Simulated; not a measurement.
# Charge state −1 of O_i (6-fold void) in SiO2 (P3_221), part 2 of 2

How does the lattice of SiO2 (P3_221) respond to O_i (6-fold void) at charge −1, and which states lie at the filling edge? The model is a cell of 72 host atoms with 1 O put in.

Plane-wave PAW DFT, PBEsol; relaxation and single points of a defect supercell at fixed charge in a uniform background.

So far: Starting point; Relaxing the atoms, PBEsol.

**2. Relaxing the atoms, PBEsol (continued)**

Level of this step: plane-wave PAW DFT, PBEsol; relaxation of all atoms of a defect supercell at fixed charge in a uniform background.

Relaxation path:

```csv
step,energy less that of the first step (eV),largest force component (eV/Å)
1,0.0000,4.6254
2,-2.9167,3.7601
3,-5.0708,1.5839
4,-5.6133,0.5777
5,-5.6838,0.3628
6,-5.7439,0.4634
7,-5.8219,0.4260
8,-5.8580,0.5120
9,-5.9320,0.3646
10,-5.9937,0.3417
11,-6.0721,0.2050
12,-6.1312,0.2976
13,-6.2164,0.4163
14,-6.2747,0.7581
15,-6.3532,0.3654
16,-6.3699,0.2471
17,-6.3722,0.1640
18,-6.3737,0.0210
19,-6.3737,0.0217
20,-6.3738,0.0063
```

The atoms that moved most (Å, from the sites as typed, ahead of the random displacement, the mean shift of all atoms taken out):

```csv
atom,dx,dy,dz,length
O73,0.252,-0.888,-1.263,1.564
O9,-0.881,0.104,-0.532,1.035
O23,-0.227,-0.017,0.229,0.323
O22,0.149,-0.142,0.143,0.251
O6,-0.051,0.223,-0.073,0.240
Si37,-0.133,-0.143,0.067,0.207
O8,0.080,0.172,-0.035,0.193
O42,-0.127,-0.127,-0.014,0.181
```

The largest force component ends at 0.0063 eV/Å, within the tolerance of 0.02 eV/Å. The energy fell by 6.37 eV, counted from the randomly displaced start.

Neighbours of O73 at the end:

```csv
atom,distance (Å)
Si3,1.708
Si37,1.825
O9,2.007
O23,2.436
O42,2.524
O40,2.562
O43,2.804
O7,2.864
```

Among the atoms that came to bonding distance: Si3–O73 1.71 Å (from 2.18); Si37–O73 1.83 Å (from 2.65).

**3. Single point on the relaxed structure**

The relaxed structure is kept and the sampling changed to a 2×2×2 shifted mesh. This run also reports how far each state near the gap is spread, and the spin density at the nuclei.

The sampling is now a 2×2×2 shifted mesh.

Contents of qm1_M1.point/input.yaml:

```yaml
crystal:
  checkpoint: "../qm1_M1.relax.run"
  host: checkpoint
total_charge: -1
basis:
  ecutwfc: 420
  xc_grid: 2
hamiltonian:
  xc: pbesol
kpoints:
  mp_grid: { grid: [2, 2, 2], shift: [0.5, 0.5, 0.5] }
magnetization:
  spin_polarized: true
  initial_magnetization: 1
  spin_locking: { lock_magnetization: hard }
scf:
  occupations: { method: fermi_dirac, width: 0.01 }
  max_iter: 60
output:
  forces: true
  eigenvalues: true
  charged_corrections:
    epsilon: [2.49, 2.49, 2.52]
    static_epsilon: [4.62, 4.62, 4.85]
    defect_position: [0.462931, 0.173328, 0.405135]
  eigenstates: { localisation: true }
  populations: true
  efg: {}
checkpoint:
  read: "../qm1_M1.relax.run"
  write: "../qm1_M1.point.run"
  compress: false
  write_wavefunctions: false
  write_every: 100000
```

Launch:

```bash
$ dft run input.yaml --threads 8 --pin off --max-ram 22609MiB --backend cpu --events-out ev --progress --plain --runs-dir out
```

Numbers of over 12 decimals in the logs are rounded to 6 here.

The log of the run:

```text
[...]
crystal.checkpoint: the structure is that of <dir>, a `relax` run, at its step 20: its result, under pbesol at a charge of -1 e; 73 atoms read, 0 with a starting moment; crystal.structure_sha256 for this input is
[...]
Crystal: 73 atoms, lattice volume = 922.944 Å³
Basis set: ecut = 420 eV, 18049 PW (Γ), exchange–correlation on 144×144×150 points (8 copies of the dense FFT grid, shifted against one another)
Bands: 269, of which v1, the nominal top of the filled ones, is band 196 counted from 1 (195 counted from 0)
Symmetry: 1 space group operations
[...]
k-points: 4 of 8 (time reversal used)
[...]
Stability of the state it starts from, as read at its close in the collinear treatment: not read negative (Ritz values of 1 − χ₀K, real part plus size of imaginary part, from 1.1 to 1.4, by its mixing steps under no symmetry); [...]
Starting moments: Σ|m| = 1 μB on 73 of 73 sites; this step starts from the density that it was given
[...]
iter 1 solved again at ethr=3.04e-7 eV; its pass at ethr=3.10e-3 eV (dr2=1.19e-3 eV) is discarded
[...]
SCF iter   5: F=-42470.286854 eV  HF=-42470.286854 eV  |F-HF|=1.47e-8  |Δ(HF+E_count)|=   1.96e-8  Δρ=9.46e-7 (↑9.20e-7 ↓9.46e-7)  dr2=3.29e-8  dr2_m=2.01e-10  M=1.000 μB ∫|m|=1.102 μB  ethr=2.56e-11  ⟨swp⟩=7.1  Hψ=6308  notcnv=0
SCF 1 converged in 5 iterations: F = -42470.286854 eV  dr2 = 3.29e-8
[...]
SCF converged after 5 iterations
Magnetization: 1.0000 μB (196.0000 up, 195.0000 down)
Absolute magnetization: 1.1034 μB (∫|ρ↑−ρ↓|, with the PAW one-centre terms)
[...]
Per-site moments (μB) at R_I (Å): [(0.000181662, 0.662739), (-0.000155324, 0.663804), (-0.00240016, 0.683049), [... 70 left out ...]
Free energy (F): -42470.286854 eV
[...]
Internal energy: -42470.286854 eV  (E = F + TS)
E sigma→0 (E₀):  -42470.286854 eV
Fermi energy:    4.098553 (↑ 5.930767, ↓ 3.957735) eV
[...]
--- Forces (eV/Å), atoms counted from 1 ---
  atom   1  Si    -0.00256481    -0.00109982     0.00167107
  atom   2  Si    -0.00700930    -0.00050979    -0.00151477
  atom   3  Si    -0.00245203    -0.00838077     0.00280220
  [... 3 atoms left out ...]
  atom   7  O     -0.00446812     0.00276004     0.00500110
  [... 3 atoms left out ...]
  atom  11  Si    -0.00149513    -0.00236262     0.00162772
  [... 5 atoms left out ...]
  atom  17  O     -0.00081231    -0.00025185    -0.00016161
  [... 5 atoms left out ...]
  atom  23  O      0.00044525     0.00090835    -0.00026569
  [... 13 atoms left out ...]
  atom  37  Si     0.00309929     0.00270039     0.00013639
  [... 2 atoms left out ...]
  atom  40  O      0.00175818     0.00609133     0.00237044
  [... 2 atoms left out ...]
  atom  43  O     -0.00171817     0.00116917     0.00487420
  [... 7 atoms left out ...]
  atom  51  O      0.00302921    -0.00127926    -0.00371043
  [... 21 atoms left out ...]
  atom  73  O      0.00101286    -0.00024848    -0.00201624
  max |Σ_I F_I| component: 8.05e-5 eV/Å
--- PAW observables at the nuclei: V_zz in 10²¹ V/m², potentials from the cell's mean, atoms counted from 1 ---
  [... 4 lines on atoms farther from the defect left out ...]
  atom   3  Si V_zz =    -1.154876   η = 0.9842   by run symmetry: allowed
            electrostatic potential = -1354.994757 V   contact ρ = 12751.414523 e/Å³   contact ρ_s (e/Å³): all electrons -0.270480, valence -0.269288
  [... 6 lines on atoms farther from the defect left out ...]
  atom   7  O  V_zz =    +9.397070   η = 0.3114   by run symmetry: allowed
[...]
atom  11  Si V_zz =    -1.283439   η = 0.8287   by run symmetry: allowed
[...]
atom  17  O  V_zz =    +9.281732   η = 0.2326   by run symmetry: allowed
[...]
atom  23  O  V_zz =    +8.675660   η = 0.4063   by run symmetry: allowed
[...]
atom  37  Si V_zz =    -1.692679   η = 0.9053   by run symmetry: allowed
[...]
atom  40  O  V_zz =    +9.790014   η = 0.3827   by run symmetry: allowed
[...]
atom  43  O  V_zz =    +9.577323   η = 0.0896   by run symmetry: allowed
[...]
atom  51  O  V_zz =    +9.372462   η = 0.1875   by run symmetry: allowed
[...]
atom  73  O  V_zz =   -10.428186   η = 0.9322   by run symmetry: allowed
[...]
F Makov-Payne    = n/a  (the rows are of the electrons' constant alone; dft place-levels tells what screens the charge)
[...]
--- Band table (eV; the first three rows and the last of 8) ---
[...]
[... further k-points left out ...]
--- Löwdin populations: 73 sites ---
  site symbol       q [e]    m [muB]
     0     Si      2.2394     0.0004
     1     Si      2.2639    -0.0011
     2     Si      2.3073    -0.0204
  [... 3 atoms left out ...]
     6      O      6.7787    -0.0011
  [... 3 atoms left out ...]
    10     Si      2.2459    -0.0002
  [... 5 atoms left out ...]
    16      O      6.7772     0.0000
  [... 5 atoms left out ...]
    22      O      6.7808     0.0076
  [... 13 atoms left out ...]
    36     Si      2.3071    -0.0197
  [... 2 atoms left out ...]
    39      O      6.7761    -0.0005
  [... 2 atoms left out ...]
    42      O      6.7700     0.0083
  [... 7 atoms left out ...]
    50      O      6.7770     0.0000
  [... 21 atoms left out ...]
    72      O      6.5702     0.5253
  spilling = 0.013654 (of n_electrons = 391.000000)
```

Wall time 96 s (8 threads of Arm Neoverse V2, shared host); peak memory 8.1 GiB.

Under PBEsol at a 2×2×2 shifted mesh the largest force component on this structure is 0.01 eV/Å.

From eigenstates.tsv, first k-point; energies on the run's zero. The participation number counts the atoms that a state is spread over, of 73; bands count from 0.

```csv
spin,band,energy (eV),occupation,participation,largest share on,share
down,189,2.329,1.00,23.0,O8,0.12
down,190,2.415,1.00,10.6,O23,0.22
down,191,2.461,1.00,17.7,O42,0.14
down,192,2.685,1.00,7.4,O8,0.31
down,193,2.838,1.00,8.2,O23,0.23
down,194,3.070,1.00,3.6,O73,0.42
down,195,4.849,0.00,2.5,O73,0.47
down,196,8.934,0.00,66.1,O69,0.02
down,197,9.557,0.00,49.9,O13,0.03
down,198,9.694,0.00,47.5,O49,0.04
down,199,9.797,0.00,65.5,O61,0.02
up,190,2.396,1.00,17.5,O23,0.16
up,191,2.409,1.00,23.4,O23,0.10
up,192,2.629,1.00,7.3,O8,0.32
up,193,2.688,1.00,6.6,O9,0.26
up,194,2.822,1.00,8.1,O73,0.22
up,195,3.348,1.00,2.9,O73,0.42
up,196,8.928,0.00,66.3,O68,0.02
up,197,9.553,0.00,50.0,O13,0.03
up,198,9.686,0.00,48.0,O49,0.04
up,199,9.793,0.00,65.7,O61,0.02
up,200,10.224,0.00,51.6,O45,0.03
```

Under PBEsol at the first k-point of a 2×2×2 shifted mesh, the highest filled state is spin up, spread over 3 of 73 atoms, and the lowest empty one, 1.50 eV above it, is spin down, spread over 2 of 73 atoms.

Löwdin populations of the atoms near the centre, and their excess over far atoms of the same element, which can also hold differences between inequivalent host sites (the log counts sites from 0):

```csv
atom,distance from the centre (Å),electrons,excess
O73,1.57,6.570,-0.207
Si3,2.11,2.307,0.066
O40,2.21,6.776,-0.002
O17,2.23,6.777,0.000
O23,2.32,6.781,0.003
O7,2.35,6.779,0.001
Si37,2.56,2.307,0.066
O51,2.68,6.777,-0.001
```

The largest moments in the atoms' spheres: O73 0.41, O9 0.38, O6 0.02, O43 0.01, O8 0.01, O23 0.01 μB.

Isotropic hyperfine couplings from the contact spin densities (Fermi contact term with core polarisation, no dipolar part), the largest:

```csv
atom,isotope,distance from the centre (Å),contact spin density (e/Å³),A (MHz)
Si37,29Si,2.56,-0.283,37.3
Si3,29Si,2.11,-0.270,35.6
O6,17O,4.83,0.117,-10.5
O9,17O,2.92,0.0947,-8.5
O73,17O,1.57,0.0760,-6.8
O43,17O,2.76,0.0672,-6.0
O42,17O,3.55,-0.0338,3.0
O40,17O,2.21,-0.0235,2.1
O7,17O,2.35,-0.0215,1.9
O22,17O,3.76,-0.0144,1.3
```

**4. One more run at this charge**

The first relaxation is repeated from another random start, with a change in its input.

Contents of qm1_M1.try0/input.yaml:

```yaml
crystal:
  lattice:
    - [9.89597334, 0.0, 0.0]
    - [-4.94798667, 8.57016431, 0.0]
    - [0.0, 0.0, 10.88247842]
  atoms:
    - { symbol: Si, position: [0.0, 0.23518716, 0.16666667] }
    - { symbol: Si, position: [0.26481284, 0.26481284, 0.0] }
    - { symbol: Si, position: [0.23518716, 0.0, 0.33333333] }
[... 3 atom lines left out ...]
    - { symbol: O, position: [0.20627142, 0.13346752, 0.39276342] }
[... 1 atom line left out ...]
    - { symbol: O, position: [0.36653248, 0.0728039, 0.22609676] }
[... 1 atom line left out ...]
    - { symbol: Si, position: [0.26481284, 0.26481284, 0.5] }
[... 5 atom lines left out ...]
    - { symbol: O, position: [0.4271961, 0.29372858, 0.55943009] }
[... 5 atom lines left out ...]
    - { symbol: O, position: [0.29372858, 0.9271961, 0.44056991] }
[... 13 atom lines left out ...]
    - { symbol: Si, position: [0.5, 0.23518716, 0.16666667] }
[... 2 atom lines left out ...]
    - { symbol: O, position: [0.5728039, 0.36653248, 0.27390324] }
[... 2 atom lines left out ...]
    - { symbol: O, position: [0.70627142, 0.13346752, 0.39276342] }
[... 3 atom lines left out ...]
    - { symbol: Si, position: [0.76481284, 0.26481284, 0.5] }
[... 3 atom lines left out ...]
    - { symbol: O, position: [0.63346752, 0.20627142, 0.60723658] }
[... 21 atom lines left out ...]
    - { symbol: O, position: [0.462931, 0.173328, 0.405135] }
  host:
    repeats: [2, 2, 2]
    atoms:
      - { symbol: Si, position: [0.0, 0.47037431, 0.33333333] }
      - { symbol: Si, position: [0.52962569, 0.52962569, 0.0] }
      # ... 7 more atoms of the perfect host
total_charge: -1
basis:
  ecutwfc: 420
  xc_grid: 2
hamiltonian:
  xc: pbesol
kpoints:
  mp_grid: { grid: [1, 1, 1], shift: [0.25, 0.25, 0.25] }
magnetization:
  spin_polarized: true
  initial_magnetization: 1
  spin_locking: { lock_magnetization: hard }
scf:
  occupations: { method: gaussian, width: 0.2 }
  max_iter: 60
output:
  forces: true
  charged_corrections:
    epsilon: [2.49, 2.49, 2.52]
    static_epsilon: [4.62, 4.62, 4.85]
    defect_position: [0.462931, 0.173328, 0.405135]
relax:
  f_tol: 0.02
  max_steps: 40
  random_displacement: { amplitude: 0.05, seed: 2842 }
```

The log of the run:

```text
[...]
Crystal: 73 atoms, lattice volume = 922.944 Å³
Basis set: ecut = 420 eV, 18049 PW (Γ), exchange–correlation on 144×144×150 points (8 copies of the dense FFT grid, shifted against one another)
Bands: 269, of which v1, the nominal top of the filled ones, is band 196 counted from 1 (195 counted from 0)
Symmetry: 1 space group operations
k-points: 1
[...]
Starting moments: Σ|m| = 1 μB on 73 of 73 sites
[...]
SCF iter   1: F=—  HF=-42497.105491 eV  |F-HF|=—  |Δ(HF+E_count)|=         —  Δρ=5.92e-2 (↑5.89e-2 ↓5.92e-2)  dr2=1.16e2  dr2_m=7.72e-1  M=1.000 μB ∫|m|=1.047 μB  β_m=0.30  ethr=3.10e-3  ⟨swp⟩=6.0  Hψ=2464  notcnv=0
[...]
spin=Collinear: Kerker preconditioning applied to the charge; magnetization (m = ρ↑ − ρ↓) channel mixes plain (no charge-response kernel on spin).
SCF iter   2: F=—  HF=-42473.103313 eV  |F-HF|=—  |Δ(HF+E_count)|=    2.40e1  Δρ=3.30e-2 (↑3.29e-2 ↓3.30e-2)  dr2=3.72e1  dr2_m=3.99e-1  M=1.000 μB ∫|m|=1.038 μB  β_m=0.47  ethr=3.10e-3  ⟨swp⟩=2.0  Hψ=989  notcnv=0  defer=138
[...]
SCF iter  13: F=-42463.781694 eV  HF=-42463.781697 eV  |F-HF|=2.78e-6  |Δ(HF+E_count)|=   2.38e-6  Δρ=1.31e-5 (↑1.17e-5 ↓1.31e-5)  dr2=3.65e-6  dr2_m=8.89e-8  M=1.000 μB ∫|m|=1.091 μB  ethr=1.21e-9  ⟨swp⟩=4.0  Hψ=1327  notcnv=0
SCF 1 converged in 13 iterations: F = -42463.781694 eV  dr2 = 3.65e-6
[...]
[... 7 atoms left out ...]
  atom  17  O     -0.00367572     0.00004912    -0.00219703
  [... 5 atoms left out ...]
  atom  23  O      0.00151746    -0.00244570     0.00475782
  [... 13 atoms left out ...]
  atom  37  Si     0.00091674    -0.01020944     0.00310808
  [... 2 atoms left out ...]
  atom  40  O      0.00070576     0.00412893     0.00131769
  [... 2 atoms left out ...]
  atom  43  O      0.00039728    -0.00186184    -0.00042225
  [... 7 atoms left out ...]
  atom  51  O     -0.00088580     0.00056096     0.00118857
  [... 21 atoms left out ...]
  atom  73  O      0.00062472     0.00508315     0.00037817
  max |Σ_I F_I| component: 1.04e-4 eV/Å
[...]
--- Band table (eV) ---
[...]
--- Relaxed structure (18 steps of the walk, 18 accepted, 0 SCFs on fresh bases) ---
  F+E_penalty+E_count = -42470.29886746 eV   max|allowed force component| = 1.021e-2 eV/Å
  atoms:
    - { symbol: Si, position: [0.003866, 0.244115, 0.167885] }
    - { symbol: Si, position: [0.280189, 0.276518, 5.17295079528848e-5] }
    - { symbol: Si, position: [0.247907, 0.004602, 0.330805] }
[...]
- { symbol: O, position: [0.209249, 0.134715, 0.392121] }
    [... 1 atom left out ...]
    - { symbol: O, position: [0.283864, 0.085173, 0.177012] }
[...]
- { symbol: O, position: [0.426463, 0.296672, 0.561891] }
[...]
- { symbol: O, position: [0.270129, 0.925229, 0.461300] }
[...]
- { symbol: Si, position: [0.478646, 0.218529, 0.172477] }
    [... 2 atoms left out ...]
    - { symbol: O, position: [0.563765, 0.366655, 0.270707] }
    [... 2 atoms left out ...]
    - { symbol: O, position: [0.718596, 0.130918, 0.398688] }
    [... 7 atoms left out ...]
    - { symbol: O, position: [0.633464, 0.208273, 0.606576] }
    [... 21 atoms left out ...]
    - { symbol: O, position: [0.436797, 0.069463, 0.288640] }
[key lines of the parts left out:]
SCF converged after 7 iterations
Magnetization: 1.0000 μB (196.0000 up, 195.0000 down)
Free energy (F): -42470.298867 eV
Fermi energy:    4.103551 (↑ 6.140435, ↓ 3.962514) eV
```

It took 4.4 min on 8 threads; peak memory 2.7 GiB; 34 min of CPU time.

What was changed: wide smearing. The energy stays within 0.1 meV, so this change doesn't matter here.

**5. Results**

```
charge                                                                 : −1
total moment                                                           : 1.00 μB, locked in the input
energy gained in the first finished relaxation of this state as set up : 6.37 eV, from the start as set up
largest displacement from the places given at the start                : 1.56 Å
neighbours of O73                                                      : Si 1.71, Si 1.83, O 2.01, O 2.44, O 2.52, O 2.56 Å
highest filled state at the first k-point                              : spin up, spread over 3 of 73 atoms
lowest empty state at the first k-point                                : 1.50 eV above it, spin down, spread over 2 of 73 atoms
largest moment in an atom's sphere                                     : 0.41 μB on O73; 1 other comes within a tenth of that
largest contact hyperfine coupling                                     : 37 MHz (29Si, Si37)
```

**Reading.** At charge −1 the cell relaxes by 6.37 eV from its start (a figure that depends in part on that start) in its first finished relaxation; after the last one (PBEsol) atoms stand up to 1.56 Å from the places given at the start; at the first k-point the highest filled state is spread over 3 of 73 atoms and the lowest empty one lies 1.50 eV above it. The energy fell by 6.374 eV from the randomly displaced start; against the sites as typed, O73 ends farthest off, by 1.56 Å, once the mean shift is taken out. O73 ends 1.57 Å from where it was put, so the defect's name tells the start alone. What this leaves open: PBEsol makes the gap too small and tends to spread out bound carriers.

[Logs are printed without paths, hosts, clocks, repeated set-up lines and the standing remarks that a program may print on its own settings, such as how far it seeks lower states.]

[Hosts, paths, dates, database ids (printed as entryN), source tags and the programs' standing remarks are cut or masked in the printed files.]

[A defect's name tells the site on which it was built; relaxed atoms can leave that site.]

[For some hosts the program warned that the k-mesh of the response run may be too coarse for force constants and the static dielectric constant; such warnings are not shown here.]
